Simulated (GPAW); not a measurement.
## MgF2 (Sellaite): one start, several treatments of the self-energy

How much does the gap of MgF2 (Sellaite) depend on the approximation to the self-energy?

Program: GPAW 26.7.0. Level of theory: LDA and many-body steps on it, plane waves. Results are calculated unless marked as measured.

Most raw output is cut from this account.

## 1. The structure

The structure is tetragonal, space group P4_2/mnm (No. 136). The conventional cell has a = 4.625 Å, b = 4.625 Å, c = 3.052 Å, α = 90.00°, β = 90.00°, γ = 90.00°. Nearest to Mg lie 6 F at 1.98 to 2.00 Å. Nearest to F lie 3 Mg at 1.98 to 2.00 Å. Farther neighbours and most contacts between anions are not listed.

Coordinates:

```xyz
6
Lattice="4.6250 0.0000 0.0000 0.0000 4.6250 0.0000 0.0000 0.0000 3.0520" Properties=species:S:1:pos:R:3 pbc="T T T"
Mg    0.0000    0.0000    0.0000
Mg    2.3125    2.3125    1.5260
F     1.4014    1.4014    0.0000
F     0.9111    3.7139    1.5260
F     3.2236    3.2236    0.0000
F     3.7139    0.9111    1.5260
```

The cell and positions come from the Crystallography Open Database and are kept as given unless a step says otherwise.

## 2. Empty states on the mesh, 4×4×6 mesh, 158 bands

This step: GPAW 26.7.0; DFT, LDA, plane waves, PAW.

The sums over transitions need many empty states on a uniform mesh; this step solves for them.

Input file run.py:

```python
import json
import numpy as np
from gpaw.mpi import world
from gpaw import GPAW

calc = GPAW('gs.gpw').fixed_density(kpts={'size': (4, 4, 6), 'gamma': True},
    parallel={'domain': 1, 'band': 1},
    txt='nscf.txt')
calc.diagonalize_full_hamiltonian(nbands=158)
calc.write('full.gpw', mode='all')
res = {}
kpts = calc.get_ibz_k_points()
res['kpts'] = kpts
res['eigenvalues'] = [calc.get_eigenvalues(kpt=k) for k in range(len(kpts))]
res['n_electrons'] = calc.get_number_of_electrons()

if world.rank == 0:
    with open('result.json', 'w') as f:
        json.dump(res, f, default=lambda x: x.tolist())
```

On the command line:

```sh
mpirun -n 4 gpaw python run.py
```

Wall time 74 s (4 MPI ranks of Arm Neoverse V2, shared host); peak memory 2.4 GiB; 5 min of CPU time.

Numbers from this step:

```yaml
gap: 6.767 eV
k_of_the_valence_top: 0, 0, 0
k_of_the_conduction_bottom: 0, 0, 0
least_direct_gap: 6.767 eV
k_points_computed: 28
lowest_point_of_the_top_converged_band_above_the_valence_top: 88.7252 eV
```

On this mesh the gap is 6.767 eV.

## 3. G0W0, Godby-Needs plasmon pole

G0W0 replaces the xc potential by the self-energy, built once from these orbitals. Only a window of levels is corrected, while the sums run over the empty bands that the input names.

This step: G0W0 with a vertex from the rALDA kernel on LDA, plane waves, PAW.

Input file run.py:

```python
import json
import numpy as np
from gpaw.mpi import world
from gpaw.response.g0w0 import G0W0

gw = G0W0('full.gpw',
    filename='gw',
    kpts=[0],
    bands=(22, 26),
    ecut=100,
    nbands=148,
    integrate_gamma='WS',
    ppa=True,
    xc='rALDA',
    fxc_mode=None,
    fxc_modes=['GWP', 'GWS', 'GWG'],
    do_GW_too=True)
gw.calculate()
res = {mode: {k: v for k, v in r.items() if k != 'sigma_eskwn'}
       for mode, r in gw.all_results.items()}

if world.rank == 0:
    with open('result.json', 'w') as f:
        json.dump(res, f, default=lambda x: x.tolist())
```

On the command line:

```sh
mpirun -n 4 gpaw python run.py
```

Elapsed: 9.5 min, on 4 MPI ranks; peak memory 3.3 GiB.

Numbers from this step:

* gap with the vertex in the polarisability: 10.66 eV
* gap with the vertex in the self-energy: 11.68 eV
* gap with the vertex in both: 11.27 eV
* G0W0 gap on the points computed: 11.11 eV
* least direct G0W0 gap on the computed points: 11.11 eV
* Z at the valence top: 0.8243
* Z at the conduction bottom: 0.8952
* starting gap on the mesh: 6.767 eV
* k of the valence top: 0, 0, 0
* k of the conduction bottom: 0, 0, 0

The gap on the mesh goes from 6.77 eV to 11.11 eV, a correction of +4.34 eV.

## 4. G0W0 with rALDA vertex

run.py: that of step 3 with these lines changed.

```diff
@@ -9,4 +9,4 @@
     bands=(22, 26),
-    ecut=100,
-    nbands=148,
+    ecut=60,
+    nbands=68,
     integrate_gamma='WS',
@@ -14,5 +14,3 @@
     xc='rALDA',
-    fxc_mode=None,
-    fxc_modes=['GWP', 'GWS', 'GWG'],
-    do_GW_too=True)
+    fxc_mode='GWG')
 gw.calculate()
```

On the command line:

```sh
mpirun -n 4 gpaw python run.py
```

Run time: 2.6 min. Hardware: 4 MPI ranks; peak memory 2.1 GiB; 10 min of CPU time.

This step gave:

| Item | Value |
| --- | --- |
| quasiparticle gap on the points computed | 11.67 eV |
| least direct quasiparticle gap on the computed points | 11.67 eV |
| Z at the valence top | 0.8305 |
| Z at the conduction bottom | 0.9054 |
| starting gap on the mesh | 6.767 eV |
| k of the valence top | 0, 0, 0 |
| k of the conduction bottom | 0, 0, 0 |

Against G0W0 in GPAW (4×4×6 mesh, 148 bands, screening to 100 eV, Godby-Needs plasmon pole), the gap moves by +0.564 eV.

## 5. Side by side

Times are wall times on 4 MPI ranks of Arm Neoverse V2, shared host, good to a factor of about two.

```csv
run,mesh,bands,screening cutoff (eV),DFT gap (eV),gap on the mesh (eV),direct (eV),time
"G0W0, Godby-Needs plasmon pole",4×4×6,148,100,6.767,11.107,11.107,9.5 min
G0W0 with rALDA vertex,4×4×6,68,60,6.767,11.671,11.671,2.6 min
```

## 6. What came out

```
G0W0, Godby-Needs plasmon pole : 11.107 eV
G0W0 with rALDA vertex         : 11.671 eV
known limits                   : not at the basis limit
```

G0W0 with rALDA vertex: +0.564 eV against G0W0, Godby-Needs plasmon pole, at other bands or cutoff, so not like for like. With the rALDA kernel as a vertex the gap is 10.66 eV (in the polarisability), 11.68 eV (in the self-energy) and 11.27 eV (in both), against 11.11 eV without. Bands and cutoff are finite, so the gap is not at the basis limit. The miss can reach some tenths of an eV and take either sign; the mesh is an error of its own. These stock PAW sets were not made for GW. In the G0W0 runs levels were corrected at 1 k point alone, so a gap called «on the mesh» is the least over those, and an edge elsewhere would be missed.

[Paths, hosts, dates, memory and timing lines, banners, echoed tables and standing remarks are left out of the program output.]

[Logs are printed without paths, hosts, clocks, repeated set-up lines and the standing remarks that a program may print on its own settings, such as how far it seeks lower states.]

[Runs of the session that timed out or met a known fault of the program may be left out.]

[Hosts, paths, dates, database ids (printed as entryN), source tags and the programs' standing remarks are cut or masked in the printed files.]
